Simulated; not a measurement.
# Charge state −1 of Sr_Sc in Sc2Si2O7 (C2/m), part 2 of 2

Wanted: the geometry of Sr_Sc at charge −1 in Sc2Si2O7 (C2/m), and the states that it brings. We take a cell of 88 host atoms with 1 Sc taken out and 1 Sr put in.

Plane-wave PAW DFT, PBEsol; relaxation and single points of a defect supercell at fixed charge in a uniform background.

So far. Step 3 (Single point on the relaxed structure): Under PBEsol at the first k-point of a 2×2×2 shifted mesh, the highest filled state is spread over 21 of 88 atoms, and the lowest empty one, 4.52 eV above it, is spread over 16 of 88 atoms.

## 3. Single point on the relaxed structure (continued)

Valence density in the ac plane at fractional y = 0.345, through the centre, with atoms of Sc and Si and O and Sr within 0.45 Å of it. It is the smooth field of the valence electrons, not physical close to the nuclei.

Ten even steps from '_' (0.0 e/Å³) to '@' (6.9 e/Å³), each cell a mean:
```
..__..++@@%%--______________....__..++%%##--____________....
--..__::--::______________::==--..__..::::____________..--++
::______________________..--++::______________________..--++
________________________..::::..______________________..::..
____________________________________________________________
____________________________________________________________
__________________....__________________________......______
________________..----..______________________..----..______
________________::==--..______________________..--::..______
________....____..::..________________....______....________
______::++++::____________________..::----..________________
____..++@@@@==____________________::--::--::________________
..__..++%%##::____________________::------..____________....
--..__..--::______________________..::::..____________..--==
::______________________......________________________..--++
..______________________....__________________________..::::
____________________________________________________________
____________________________________________________________
__________________....__________________________......______
________________::==--..______________________::==--..______
______________..--**==..______________________::==--..______
______________..::--::__________________..____..::..________
______..====::______________________::++**--________________
____..++@@@@==____________________..++@@@@++..______________
```
Columns run along a (10.7 Å), rows up along c (9.4 Å). Atoms in or near the plane, at fractional coordinates: Sc at (0.15, 0.99), Si at (0.38, 0.29), O at (0.30, 0.13), Sc at (0.15, 0.50), Si at (0.39, 0.79), O at (0.46, 0.89), O at (0.30, 0.64), Sc at (0.66, 0.00), O at (0.96, 0.40), O at (0.80, 0.14), Sr at (0.64, 0.50), Si at (0.89, 0.80), O at (0.96, 0.90).

## 4. A twin run

The first relaxation is repeated from another random start, with a change in its input.

The input, qm1.try0/input.yaml:

```yaml
crystal:
  lattice:
    - [6.47940647, -8.4892219, -0.00147621]
    - [6.47940647, 8.4892219, -0.00147621]
    - [-2.05694992, 0.0, 9.16228642]
  atoms:
    - { symbol: Sc, position: [0.15477578, 0.34522422, 0.0] }
    - { symbol: Sc, position: [0.34522422, 0.15477578, 0.0] }
[... 2 atom lines left out ...]
    - { symbol: O, position: [0.46119842, 0.30237877, 0.39406996] }
[... 41 atom lines left out ...]
    - { symbol: Si, position: [0.61304912, 0.11304912, 0.20363986] }
    - { symbol: Si, position: [0.88695088, 0.38695088, 0.29636014] }
[... 3 atom lines left out ...]
    - { symbol: O, position: [0.80237877, 0.46119842, 0.39406996] }
[... 2 atom lines left out ...]
    - { symbol: O, position: [0.69845462, 0.19845462, 0.36071448] }
    - { symbol: Sr, position: [0.65477578, 0.34522422, 0.5] }
    - { symbol: Sc, position: [0.84522422, 0.15477578, 0.5] }
    - { symbol: Si, position: [0.61304912, 0.11304912, 0.70363986] }
    - { symbol: Si, position: [0.88695088, 0.38695088, 0.79636014] }
[... 2 atom lines left out ...]
    - { symbol: O, position: [0.53880158, 0.19762123, 0.60593004] }
[... 2 atom lines left out ...]
    - { symbol: O, position: [0.80154538, 0.30154538, 0.63928552] }
[... 17 atom lines left out ...]
    - { symbol: O, position: [0.69762123, 0.53880158, 0.60593004] }
[... 4 atom lines left out ...]
    - { symbol: O, position: [0.69845462, 0.69845462, 0.86071448] }
  host:
    repeats: [2, 2, 2]
    atoms:
      - { symbol: Sc, position: [0.30955155, 0.69044845, 0.0] }
      - { symbol: Sc, position: [0.69044845, 0.30955155, 0.0] }
      # ... 9 more atoms of the perfect host
total_charge: -1
basis:
  ecutwfc: 420
  xc_grid: 2
hamiltonian:
  xc: pbesol
kpoints:
  mp_grid: { grid: [1, 1, 1] }
scf:
  occupations: { method: fixed }
  max_iter: 60
output:
  forces: true
  charged_corrections:
    epsilon: [[3.73, 0.0, 0.05], [0.0, 3.63, 0.0], [0.05, 0.0, 3.43]]
    static_epsilon: [[12.14, 0.0, -0.56], [0.0, 10.01, 0.0], [-0.56, 0.0, 9.26]]
    defect_position: [0.654838, 0.345162, 0.5]
relax:
  f_tol: 0.2
  max_steps: 40
  random_displacement: { amplitude: 0.08, seed: 6717 }
```

The run is started by

```sh
$ dft run input.yaml --threads 4 --pin off --max-ram 6594MiB --backend cpu --events-out ev --progress --plain --runs-dir out
```

Elapsed: 41 s, on 4 threads of Arm Neoverse V2, shared host; peak memory 1.4 GiB.

The run converged with other settings, drawn as a test and not checked for convergence; the results below rest on the first set.

What was changed: loose forces.

Its energy stands 0.009 eV above that of the sound run.

## 5. A variation

The first relaxation is repeated from undisplaced atoms, with a change in its input.

qm1.try1/input.yaml, as its differences from qm1.try0/input.yaml of step 4:

```diff
@@ -44,3 +44,3 @@
 scf:
-  occupations: { method: fixed }
+  occupations: { method: fermi_dirac, width: 0.01 }
   max_iter: 60
@@ -53,4 +53,4 @@
 relax:
-  f_tol: 0.2
+  f_tol: 0.02
   max_steps: 40
-  random_displacement: { amplitude: 0.08, seed: 6717 }
+  escape_saddle: false
```

Elapsed: 63 s, on 4 threads; peak memory 1.4 GiB.

The change under test: symmetric start. Keys that steer the run, such as step limits, occupations and the start, can differ too, as the input shows.

Step by step:

| step | energy less that of the first step (eV) | largest force component (eV/Å) |
| --- | --- | --- |
| 1 | 0.0000 | 3.5778 |
| 2 | -2.5838 | 0.9704 |
| 3 | -2.9168 | 1.0276 |
| 4 | -3.0641 | 0.4171 |
| 5 | -3.1791 | 0.5885 |
| 6 | -3.2298 | 0.0977 |
| 7 | -3.2358 | 0.0477 |
| 8 | -3.2366 | 0.0055 |

Forces are held to the 2 operations that the run works with; a distortion that breaks them can't arise in this run.

The atoms that moved most (Å):

| atom | dx | dy | dz | length |
| --- | --- | --- | --- | --- |
| O5 | -0.362 | 0.030 | -0.198 | 0.414 |
| O83 | 0.362 | 0.030 | 0.198 | 0.414 |
| O52 | 0.304 | 0.009 | -0.070 | 0.312 |
| O62 | -0.304 | 0.009 | 0.070 | 0.312 |
| O31 | 0.016 | -0.248 | -0.169 | 0.301 |
| O64 | -0.016 | -0.248 | 0.169 | 0.301 |
| O86 | 0.028 | -0.207 | -0.183 | 0.278 |
| O75 | -0.028 | -0.207 | 0.183 | 0.278 |

With the change (symmetric start) the relaxation ends 0.000 eV below the first, level with it.

From the caveats of place-levels on the PBEsol run of this state at a 2×2×2 shifted mesh, each cut to its opening words:

- charge −1: how wide its charge is, is not read beside other atoms or cores, and a band state would take no correction
- charge −1: its displacements don't fall off away from the defect: farther atoms stand 0.082 Å off the host's places

The relaxation ends 37 meV an atom lower, with a largest force component of 0.0055 eV/Å.

## 6. Results

```
charge                                                                 : −1
total moment                                                           : none, the run has no spin polarisation
energy gained in the first finished relaxation of this state as set up : 8.06 eV, from the randomly displaced start
largest displacement from the ideal sites                              : 0.42 Å
neighbours of Sr56                                                     : O 2.31, O 2.32, O 2.37, O 2.37, O 2.51, O 2.51 Å
correction by place-levels, image charge and alignment (PBEsol)        : 0.10 eV
move of Sr56 off its site                                              : 0.23 Å
highest filled state at the first k-point                              : spread over 21 of 88 atoms
lowest empty state at the first k-point                                : 4.52 eV above it, spread over 16 of 88 atoms
```

What this shows: At charge −1 the cell relaxes by 8.06 eV from its start (a figure that depends in part on that start) in its first finished relaxation; after the last one (PBEsol) atoms stand up to 0.42 Å from the ideal sites; at the first k-point the highest filled state is spread over 21 of 88 atoms and the lowest empty one lies 4.52 eV above it. place-levels (PBEsol) holds charge −1 at 0 μB, and puts (0/−1) at 0.26 eV above the valence top, with a gap of 4.43 eV. The energy fell by 8.062 eV from the randomly displaced start; against the sites as typed, O5 ends farthest off, by 0.42 Å, once the mean shift is taken out. With the change (symmetric start) the relaxation ends 0.000 eV below the first, level with it. Limits: PBEsol makes the gap too small and tends to spread out bound carriers.

[Logs are printed without paths, hosts, clocks, repeated set-up lines and the standing remarks that a program may print on its own settings, such as how far it seeks lower states.]

[Hosts, paths, dates, database ids (printed as entryN), source tags and the programs' standing remarks are cut or masked in the printed files.]

[A defect's name tells the site on which it was built; relaxed atoms can leave that site.]

[For some hosts the program warned that the k-mesh of the response run may be too coarse for force constants and the static dielectric constant; such warnings are not shown here.]
